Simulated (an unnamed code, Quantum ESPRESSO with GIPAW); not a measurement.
## Solid-state NMR of LiBC4N4 by GIPAW

Wanted: NMR shieldings and quadrupolar couplings for each site of LiBC4N4.

Main program and level: Quantum ESPRESSO with GIPAW 8.0dev (patched build); DFT, PBE, plane-wave PAW (pslibrary 1.0.0 recipes), scalar-relativistic, GIPAW; a patched development version of the program.

## (1) Starting point

It takes space group P-43m (No. 215, cubic). The conventional cell has a = 5.481 Å, b = 5.481 Å, c = 5.481 Å, α = 90.00°, β = 90.00°, γ = 90.00°. Nearest to N lie 1 C at 1.16 Å and 1 Li at 2.00 Å. C has 1 N at 1.16 Å and 1 B at 1.58 Å nearest. Nearest to B lie 4 C at 1.58 Å. Nearest to Li lie 4 N at 2.00 Å. Farther neighbours and most contacts between anions are not listed.

As a file:

```cif
data_structure
_symmetry_space_group_name_H-M 'P-43m'
_symmetry_Int_Tables_number 215
_cell_length_a 5.4815
_cell_length_b 5.4815
_cell_length_c 5.4815
_cell_angle_alpha 90.000
_cell_angle_beta 90.000
_cell_angle_gamma 90.000
_cell_volume 164.70
loop_
_atom_site_label
_atom_site_type_symbol
_atom_site_symmetry_multiplicity
_atom_site_Wyckoff_symbol
_atom_site_fract_x
_atom_site_fract_y
_atom_site_fract_z
_atom_site_occupancy
N1 N 4 e 0.71101 0.71101 0.71101 1
C1 C 4 e 0.83322 0.83322 0.83322 1
B1 B 1 a 0.00000 0.00000 0.00000 1
Li1 Li 1 b 0.50000 0.50000 0.50000 1
```

The cell is an entry of the Crystallography Open Database; it need not be the form that is stable at ambient conditions.

This structure had its atoms relaxed beforehand (DFT, PBE, plane-wave PAW (pslibrary 1.0.0 recipes), Quantum ESPRESSO with GIPAW), starting from the database entry, since shieldings follow bond lengths closely.

## (2) Self-consistent run

First the ground state. The response equations take the occupied wavefunctions as exact, so conv_thr is set much tighter than for an energy. No empty states are asked for: the response is solved without them. The mesh has a spacing of 0.29 Å⁻¹ at most. The PAW files were made with ld1.x from the pslibrary 1.0.0 recipes, with GIPAW reconstruction switched on.

Input file run_scf.py:

```python
from ase import Atoms
from ase.calculators.espresso import Espresso, EspressoProfile

atoms = Atoms(
    ['N', 'N', 'N', 'N', 'C', 'C', 'C', 'C', 'B', 'Li'],
    cell=[
        [5.48150000, 0.00000000, 0.00000000],
        [0.00000000, 5.48150000, 0.00000000],
        [0.00000000, 0.00000000, 5.48150000],
    ],
    scaled_positions=[
        [0.71101071, 0.71101071, 0.71101071],
        [0.28898929, 0.71101071, 0.28898929],
        [0.28898929, 0.28898929, 0.71101071],
        [0.71101071, 0.28898929, 0.28898929],
        [0.83322399, 0.83322399, 0.83322399],
        [0.16677601, 0.83322399, 0.16677601],
        [0.16677601, 0.16677601, 0.83322399],
        [0.83322399, 0.16677601, 0.16677601],
        [0.00000000, 0.00000000, 0.00000000],
        [0.50000000, 0.50000000, 0.50000000],
    ],
    pbc=True,
)
atoms.calc = Espresso(
    profile=EspressoProfile(command='mpirun -np 4 pw.x -nk 4', pseudo_dir='./'),
    pseudopotentials={
        'N': 'N.pbe-n-kjpaw_psl.1.0.0-gipaw.UPF',
        'C': 'C.pbe-n-kjpaw_psl.1.0.0-gipaw.UPF',
        'B': 'B.pbe-n-kjpaw_psl.1.0.0-gipaw.UPF',
        'Li': 'Li.pbe-sl-kjpaw_psl.1.0.0-gipaw.UPF',
    },
    input_data={
        'control': {'calculation': 'scf', 'prefix': 'x', 'outdir': './tmp/'},
        'system': {'ecutwfc': 55, 'ecutrho': 340, 'nbnd': 21},
        'electrons': {'conv_thr': 1.0e-10, 'mixing_beta': 0.7, 'electron_maxstep': 100},
    },
    kpts=(4, 4, 4),
    koffset=(0, 0, 0),
)
print('energy', atoms.get_potential_energy(), 'eV')
```

ASE writes espresso.pwi from it and starts pw.x, whose log goes to espresso.pwo.

Input file espresso.pwi:

```
&CONTROL
   calculation      = 'scf'
   outdir           = './tmp/'
   prefix           = 'x'
   pseudo_dir       = './'
/
&SYSTEM
   nbnd             = 21
   ecutwfc          = 55
   ecutrho          = 340
   ntyp             = 4
   nat              = 10
   ibrav            = 0
/
&ELECTRONS
   electron_maxstep = 100
   conv_thr         = 1e-10
   mixing_beta      = 0.7
/
&IONS
/
&CELL
/
&FCP
/
&RISM
/
ATOMIC_SPECIES
N 14.007 N.pbe-n-kjpaw_psl.1.0.0-gipaw.UPF
C 12.011 C.pbe-n-kjpaw_psl.1.0.0-gipaw.UPF
B 10.81 B.pbe-n-kjpaw_psl.1.0.0-gipaw.UPF
Li 6.94 Li.pbe-sl-kjpaw_psl.1.0.0-gipaw.UPF

K_POINTS automatic
4 4 4  0 0 0

CELL_PARAMETERS angstrom
5.48150000000000 0.00000000000000 0.00000000000000
0.00000000000000 5.48150000000000 0.00000000000000
0.00000000000000 0.00000000000000 5.48150000000000

ATOMIC_POSITIONS angstrom
N 3.8974052069 3.8974052069 3.8974052069  
N 1.5840947931 3.8974052069 1.5840947931  
N 1.5840947931 1.5840947931 3.8974052069  
N 3.8974052069 1.5840947931 1.5840947931  
C 4.5673173012 4.5673173012 4.5673173012  
C 0.9141826988 4.5673173012 0.9141826988  
C 0.9141826988 0.9141826988 4.5673173012  
C 4.5673173012 0.9141826988 0.9141826988  
B 0.0000000000 0.0000000000 0.0000000000  
Li 2.7407500000 2.7407500000 2.7407500000
```

Launch:

```bash
> python run_scf.py
```

Output:

```text
Warning: card &CELL ignored
Warning: card &FCP ignored
Warning: card &RISM ignored

     using ibrav=0 with symmetry is DISCOURAGED, use correct ibrav instead

     bravais-lattice index     =            0
     lattice parameter (alat)  =      10.3585  a.u.
     unit-cell volume          =    1111.4626 (a.u.)^3
     number of atoms/cell      =           10
     number of atomic types    =            4
     number of electrons       =        42.00
     number of Kohn-Sham states=           21
     kinetic-energy cutoff     =      55.0000  Ry
     charge density cutoff     =     340.0000  Ry
     scf convergence threshold =      1.0E-10
     mixing beta               =       0.7000
     number of iterations used =            8  plain     mixing
     Exchange-correlation= SLA-PW-PBX-PBC
                           (   1   4   3   4   0   0   0)
[...]
N                 5.00    14.00700     N ( 1.00)
     C                 4.00    12.01100     C ( 1.00)
     B                 3.00    10.81000     B ( 1.00)
     Li                3.00     6.94000     Li( 1.00)

     24 Sym. Ops. (no inversion) found
[...]
number of k points=    10
[...]
Dense  grid:   117617 G-vectors     FFT dimensions: (  64,  64,  64)

     Smooth grid:    61349 G-vectors     FFT dimensions: (  50,  50,  50)

     Check: negative core charge=   -0.000008

     Initial potential from superposition of free atoms

     starting charge      41.9949, renormalised to      42.0000
     Starting wfcs are   41 randomized atomic wfcs

     Self-consistent Calculation

     iteration #  1     ecut=    55.00 Ry     beta= 0.70
     Davidson diagonalization with overlap
     ethr =  1.00E-02,  avg # of iterations =  2.0

     total energy              =    -212.51653113 Ry
     estimated scf accuracy    <       1.70881068 Ry

     iteration #  2     ecut=    55.00 Ry     beta= 0.70
     Davidson diagonalization with overlap
     ethr =  4.07E-03,  avg # of iterations =  4.4

     total energy              =    -212.44660554 Ry
     estimated scf accuracy    <       3.69652456 Ry

     iteration #  3     ecut=    55.00 Ry     beta= 0.70
     Davidson diagonalization with overlap
     ethr =  4.07E-03,  avg # of iterations =  3.1

     total energy              =    -213.14587380 Ry
     estimated scf accuracy    <       0.03117702 Ry

[...]
total energy              =    -213.16165844 Ry
[...]
iteration # 18     ecut=    55.00 Ry     beta= 0.70
     Davidson diagonalization with overlap
     ethr =  1.19E-10,  avg # of iterations =  3.0

     total energy              =    -213.16165844 Ry
     estimated scf accuracy    <          7.4E-09 Ry

     iteration # 19     ecut=    55.00 Ry     beta= 0.70
     Davidson diagonalization with overlap
     ethr =  1.76E-11,  avg # of iterations =  3.9

     End of self-consistent calculation
     [one-electron energies left out]

!    total energy              =    -213.16165845 Ry
     total all-electron energy =      -807.652568 Ry
     estimated scf accuracy    <          8.3E-11 Ry

     The total energy is the sum of the following terms:
     one-electron contribution =     -92.02872992 Ry
     hartree contribution      =      58.67557734 Ry
     xc contribution           =     -47.29808346 Ry
     ewald contribution        =     -70.72428741 Ry
     one-center paw contrib.   =     -61.78613500 Ry

     convergence has been achieved in  19 iterations
[...]
JOB DONE.
```

Elapsed: 22 s, on 4 MPI ranks of Arm Neoverse V2, shared host; peak memory 0.6 GiB; 85 s of CPU time.

It converged in 19 cycles to an estimated accuracy of 8e-11 Ry, on 10 irreducible k-points.

## (3) GIPAW: job nmr

A uniform field breaks periodicity, so gipaw.x applies it as a wave of small q and takes the limit. It solves for the first-order states, builds the induced current and gets the field at each nucleus by Biot–Savart; the PAW spheres add what the smooth waves miss near the nuclei. pawproj makes the reconstruction use the PAW data sets' own projectors.

Input file nmr.in:

```
&inputgipaw
  job = 'nmr'
  prefix = 'x'
  tmp_dir = './tmp/'
  restart_mode = 'from_scratch'
  verbosity = 'low'
  q_gipaw = 0.01
  spline_ps = .true.
  conv_threshold = 1.0d-11
  use_nmr_macroscopic_shape = .false.
  pawproj(1) = .true.
  pawproj(2) = .true.
  pawproj(3) = .true.
  pawproj(4) = .true.
/
```

Launch:

```bash
> mpirun -np 4 gipaw.x -in nmr.in > nmr.out
```

Output:

```text
[banner, memory and clock lines left out]
[a note of our patched build left out]

     Parallelizing q-star over 1 images

     IMPORTANT: XC functional enforced from input :
     Exchange-correlation= PBE
                           (   1   4   3   4   0   0   0)
     Any further DFT definition will be discarded
     Please, verify this is what you really want

     Check: negative core charge=   -0.000008
[...]
alpha_pv=     80.3463 eV

     spline_ps is .false., expect some extrapolation errors

     q-space interpolation up to    66.00 Rydberg

     GIPAW job: nmr
     NMR macroscopic correction: no
[...]
Computing the magnetic susceptibility     isolve=0    ethr=  0.1000E-10
     Starting from scratch
     k-point #    1 of    10      pool #  1    cpu time:       0.7
[...]
End of magnetic susceptibility calculation

     f-sum rule (1st term):
           -40.1323          0.0000          0.0000
             0.0000        -40.1323          0.0000
             0.0000          0.0000        -40.1323

     f-sum rule (2nd term):
            -0.5243          0.0000          0.0000
             0.0000         -0.5243          0.0000
             0.0000          0.0000         -0.5243

     f-sum rule (should be   -40.6550):
           -40.6566          0.0000          0.0000
             0.0000        -40.6566          0.0000
             0.0000          0.0000        -40.6566

[... susceptibilities left out ...]
     Contributions to the NMR chemical shifts: -------------------------------

     Macroscopic shape contribution in ppm:                    0.00
             0.0000          0.0000          0.0000
             0.0000          0.0000          0.0000
             0.0000          0.0000          0.0000

     Core contribution in ppm:

     Atom  1  N   pos: (  0.711011  0.711011  0.711011)  core sigma:         235.78
     Atom  2  N   pos: (  0.288989  0.711011  0.288989)  core sigma:         235.78
     Atom  3  N   pos: (  0.288989  0.288989  0.711011)  core sigma:         235.78
     Atom  4  N   pos: (  0.711011  0.288989  0.288989)  core sigma:         235.78
     Atom  5  C   pos: (  0.833224  0.833224  0.833224)  core sigma:         200.51
     Atom  6  C   pos: (  0.166776  0.833224  0.166776)  core sigma:         200.51
     Atom  7  C   pos: (  0.166776  0.166776  0.833224)  core sigma:         200.51
     Atom  8  C   pos: (  0.833224  0.166776  0.166776)  core sigma:         200.51
     Atom  9  B   pos: (  0.000000  0.000000  0.000000)  core sigma:         165.26
     Atom 10  Li  pos: (  0.500000  0.500000  0.500000)  core sigma:           0.00

     Bare contribution in ppm:

     Atom  1  N   pos: (  0.711011  0.711011  0.711011)  bare sigma:         -56.17
[...]
Atom  2  N   pos: (  0.288989  0.711011  0.288989)  bare sigma:         -56.17
[...]
Atom  3  N   pos: (  0.288989  0.288989  0.711011)  bare sigma:         -56.17
[...]
Atom  4  N   pos: (  0.711011  0.288989  0.288989)  bare sigma:         -56.17
[...]
Atom  5  C   pos: (  0.833224  0.833224  0.833224)  bare sigma:         -51.11
[...]
Atom  6  C   pos: (  0.166776  0.833224  0.166776)  bare sigma:         -51.11
[...]
Atom  7  C   pos: (  0.166776  0.166776  0.833224)  bare sigma:         -51.11
[...]
Atom  8  C   pos: (  0.833224  0.166776  0.166776)  bare sigma:         -51.11
[...]
Atom  9  B   pos: (  0.000000  0.000000  0.000000)  bare sigma:         -13.88
[...]
Atom 10  Li  pos: (  0.500000  0.500000  0.500000)  bare sigma:          19.08
[...]
Diamagnetic contribution in ppm:

     Atom  1  N   pos: (  0.711011  0.711011  0.711011)  dia sigma:           5.79
[...]
Atom  2  N   pos: (  0.288989  0.711011  0.288989)  dia sigma:           5.79
[...]
Atom  3  N   pos: (  0.288989  0.288989  0.711011)  dia sigma:           5.79
[...]
Atom  4  N   pos: (  0.711011  0.288989  0.288989)  dia sigma:           5.79
[...]
Atom  5  C   pos: (  0.833224  0.833224  0.833224)  dia sigma:           4.66
[...]
Atom  6  C   pos: (  0.166776  0.833224  0.166776)  dia sigma:           4.66
[...]
Atom  7  C   pos: (  0.166776  0.166776  0.833224)  dia sigma:           4.66
[...]
Atom  8  C   pos: (  0.833224  0.166776  0.166776)  dia sigma:           4.66
[...]
Atom  9  B   pos: (  0.000000  0.000000  0.000000)  dia sigma:           3.19
[...]
Atom 10  Li  pos: (  0.500000  0.500000  0.500000)  dia sigma:          70.20
[...]
Paramagnetic contribution in ppm:

     Atom  1  N   pos: (  0.711011  0.711011  0.711011)  para sigma:        -175.96
[...]
Atom  2  N   pos: (  0.288989  0.711011  0.288989)  para sigma:        -175.96
[...]
Atom  3  N   pos: (  0.288989  0.288989  0.711011)  para sigma:        -175.96
[...]
Atom  4  N   pos: (  0.711011  0.288989  0.288989)  para sigma:        -175.96
[...]
Atom  5  C   pos: (  0.833224  0.833224  0.833224)  para sigma:         -90.34
[...]
Atom  6  C   pos: (  0.166776  0.833224  0.166776)  para sigma:         -90.34
[...]
Atom  7  C   pos: (  0.166776  0.166776  0.833224)  para sigma:         -90.34
[...]
Atom  8  C   pos: (  0.833224  0.166776  0.166776)  para sigma:         -90.34
[...]
Atom  9  B   pos: (  0.000000  0.000000  0.000000)  para sigma:         -21.24
[...]
Atom 10  Li  pos: (  0.500000  0.500000  0.500000)  para sigma:          -1.58
[...]
Paramagnetic US occ-occ contribution in ppm:

     Atom  1  N   pos: (  0.711011  0.711011  0.711011)  para_oo sigma:          -1.67
[...]
Atom  2  N   pos: (  0.288989  0.711011  0.288989)  para_oo sigma:          -1.67
[...]
Atom  3  N   pos: (  0.288989  0.288989  0.711011)  para_oo sigma:          -1.67
[...]
Atom  4  N   pos: (  0.711011  0.288989  0.288989)  para_oo sigma:          -1.67
[...]
Atom  5  C   pos: (  0.833224  0.833224  0.833224)  para_oo sigma:          -1.08
[...]
Atom  6  C   pos: (  0.166776  0.833224  0.166776)  para_oo sigma:          -1.08
[...]
Atom  7  C   pos: (  0.166776  0.166776  0.833224)  para_oo sigma:          -1.08
[...]
Atom  8  C   pos: (  0.833224  0.166776  0.166776)  para_oo sigma:          -1.08
[...]
Atom  9  B   pos: (  0.000000  0.000000  0.000000)  para_oo sigma:          -0.14
[...]
Atom 10  Li  pos: (  0.500000  0.500000  0.500000)  para_oo sigma:          -0.01
[...]
Paramagnetic US L_R Q_R contribution in ppm:

     Atom  1  N   pos: (  0.711011  0.711011  0.711011)  para_lq sigma:         -53.55
[...]
Atom  2  N   pos: (  0.288989  0.711011  0.288989)  para_lq sigma:         -53.55
[...]
Atom  3  N   pos: (  0.288989  0.288989  0.711011)  para_lq sigma:         -53.55
[...]
Atom  4  N   pos: (  0.711011  0.288989  0.288989)  para_lq sigma:         -53.55
[...]
Atom  5  C   pos: (  0.833224  0.833224  0.833224)  para_lq sigma:         -20.77
[...]
Atom  6  C   pos: (  0.166776  0.833224  0.166776)  para_lq sigma:         -20.77
[...]
Atom  7  C   pos: (  0.166776  0.166776  0.833224)  para_lq sigma:         -20.77
[...]
Atom  8  C   pos: (  0.833224  0.166776  0.166776)  para_lq sigma:         -20.77
[...]
Atom  9  B   pos: (  0.000000  0.000000  0.000000)  para_lq sigma:          -2.90
[...]
Atom 10  Li  pos: (  0.500000  0.500000  0.500000)  para_lq sigma:          -0.16
[...]
Total NMR chemical shifts in ppm: ---------------------------------------
     (adopting the Simpson convention for anisotropy and asymmetry)-----------

     Atom  1  N   pos: (  0.711011  0.711011  0.711011)  Total sigma:         -45.79
           -45.7863        165.9593        165.9593
           165.9593        -45.7863        165.9593
           165.9593        165.9593        -45.7863

     N       1    anisotropy:    497.88    eta:    0.0000
[...]
Atom  2  N   pos: (  0.288989  0.711011  0.288989)  Total sigma:         -45.79
[... its tensor is left out ...]
     Atom  3  N   pos: (  0.288989  0.288989  0.711011)  Total sigma:         -45.79
[... its tensor is left out ...]
     Atom  4  N   pos: (  0.711011  0.288989  0.288989)  Total sigma:         -45.79
[... its tensor is left out ...]
     Atom  5  C   pos: (  0.833224  0.833224  0.833224)  Total sigma:          41.87
            41.8706        116.0927        116.0927
           116.0927         41.8706        116.0927
           116.0927        116.0927         41.8706

     C       5    anisotropy:    348.28    eta:    0.0000
[...]
Atom  6  C   pos: (  0.166776  0.833224  0.166776)  Total sigma:          41.87
[... its tensor is left out ...]
     Atom  7  C   pos: (  0.166776  0.166776  0.833224)  Total sigma:          41.87
[... its tensor is left out ...]
     Atom  8  C   pos: (  0.833224  0.166776  0.166776)  Total sigma:          41.87
[... its tensor is left out ...]
     Atom  9  B   pos: (  0.000000  0.000000  0.000000)  Total sigma:         130.30
           130.3020         -0.0000          0.0000
             0.0000        130.3020         -0.0000
             0.0000         -0.0000        130.3020

     B       9    anisotropy:      0.00    eta:    0.0000
[...]
Atom 10  Li  pos: (  0.500000  0.500000  0.500000)  Total sigma:          87.53
            87.5276         -0.0000         -0.0000
            -0.0000         87.5276         -0.0000
            -0.0000         -0.0000         87.5276

     Li     10    anisotropy:      0.00    eta:    0.0000
[...]
```

Elapsed: 3 min, on 4 MPI ranks; peak memory 0.5 GiB.

(Continued in part 2 of 2.)

[Banner, clock, file and message-heading lines were taken out of the pw.x and gipaw.x logs.]

[Logs are printed without paths, hosts, clocks, repeated set-up lines and the standing remarks that a program may print on its own settings, such as how far it seeks lower states.]

[Hosts, paths, dates, database ids (printed as entryN), source tags and the programs' standing remarks are cut or masked in the printed files.]

[Where no reference line passes its bar on scatter, no shift is given, so a measured shift of this compound may stand uncompared.]
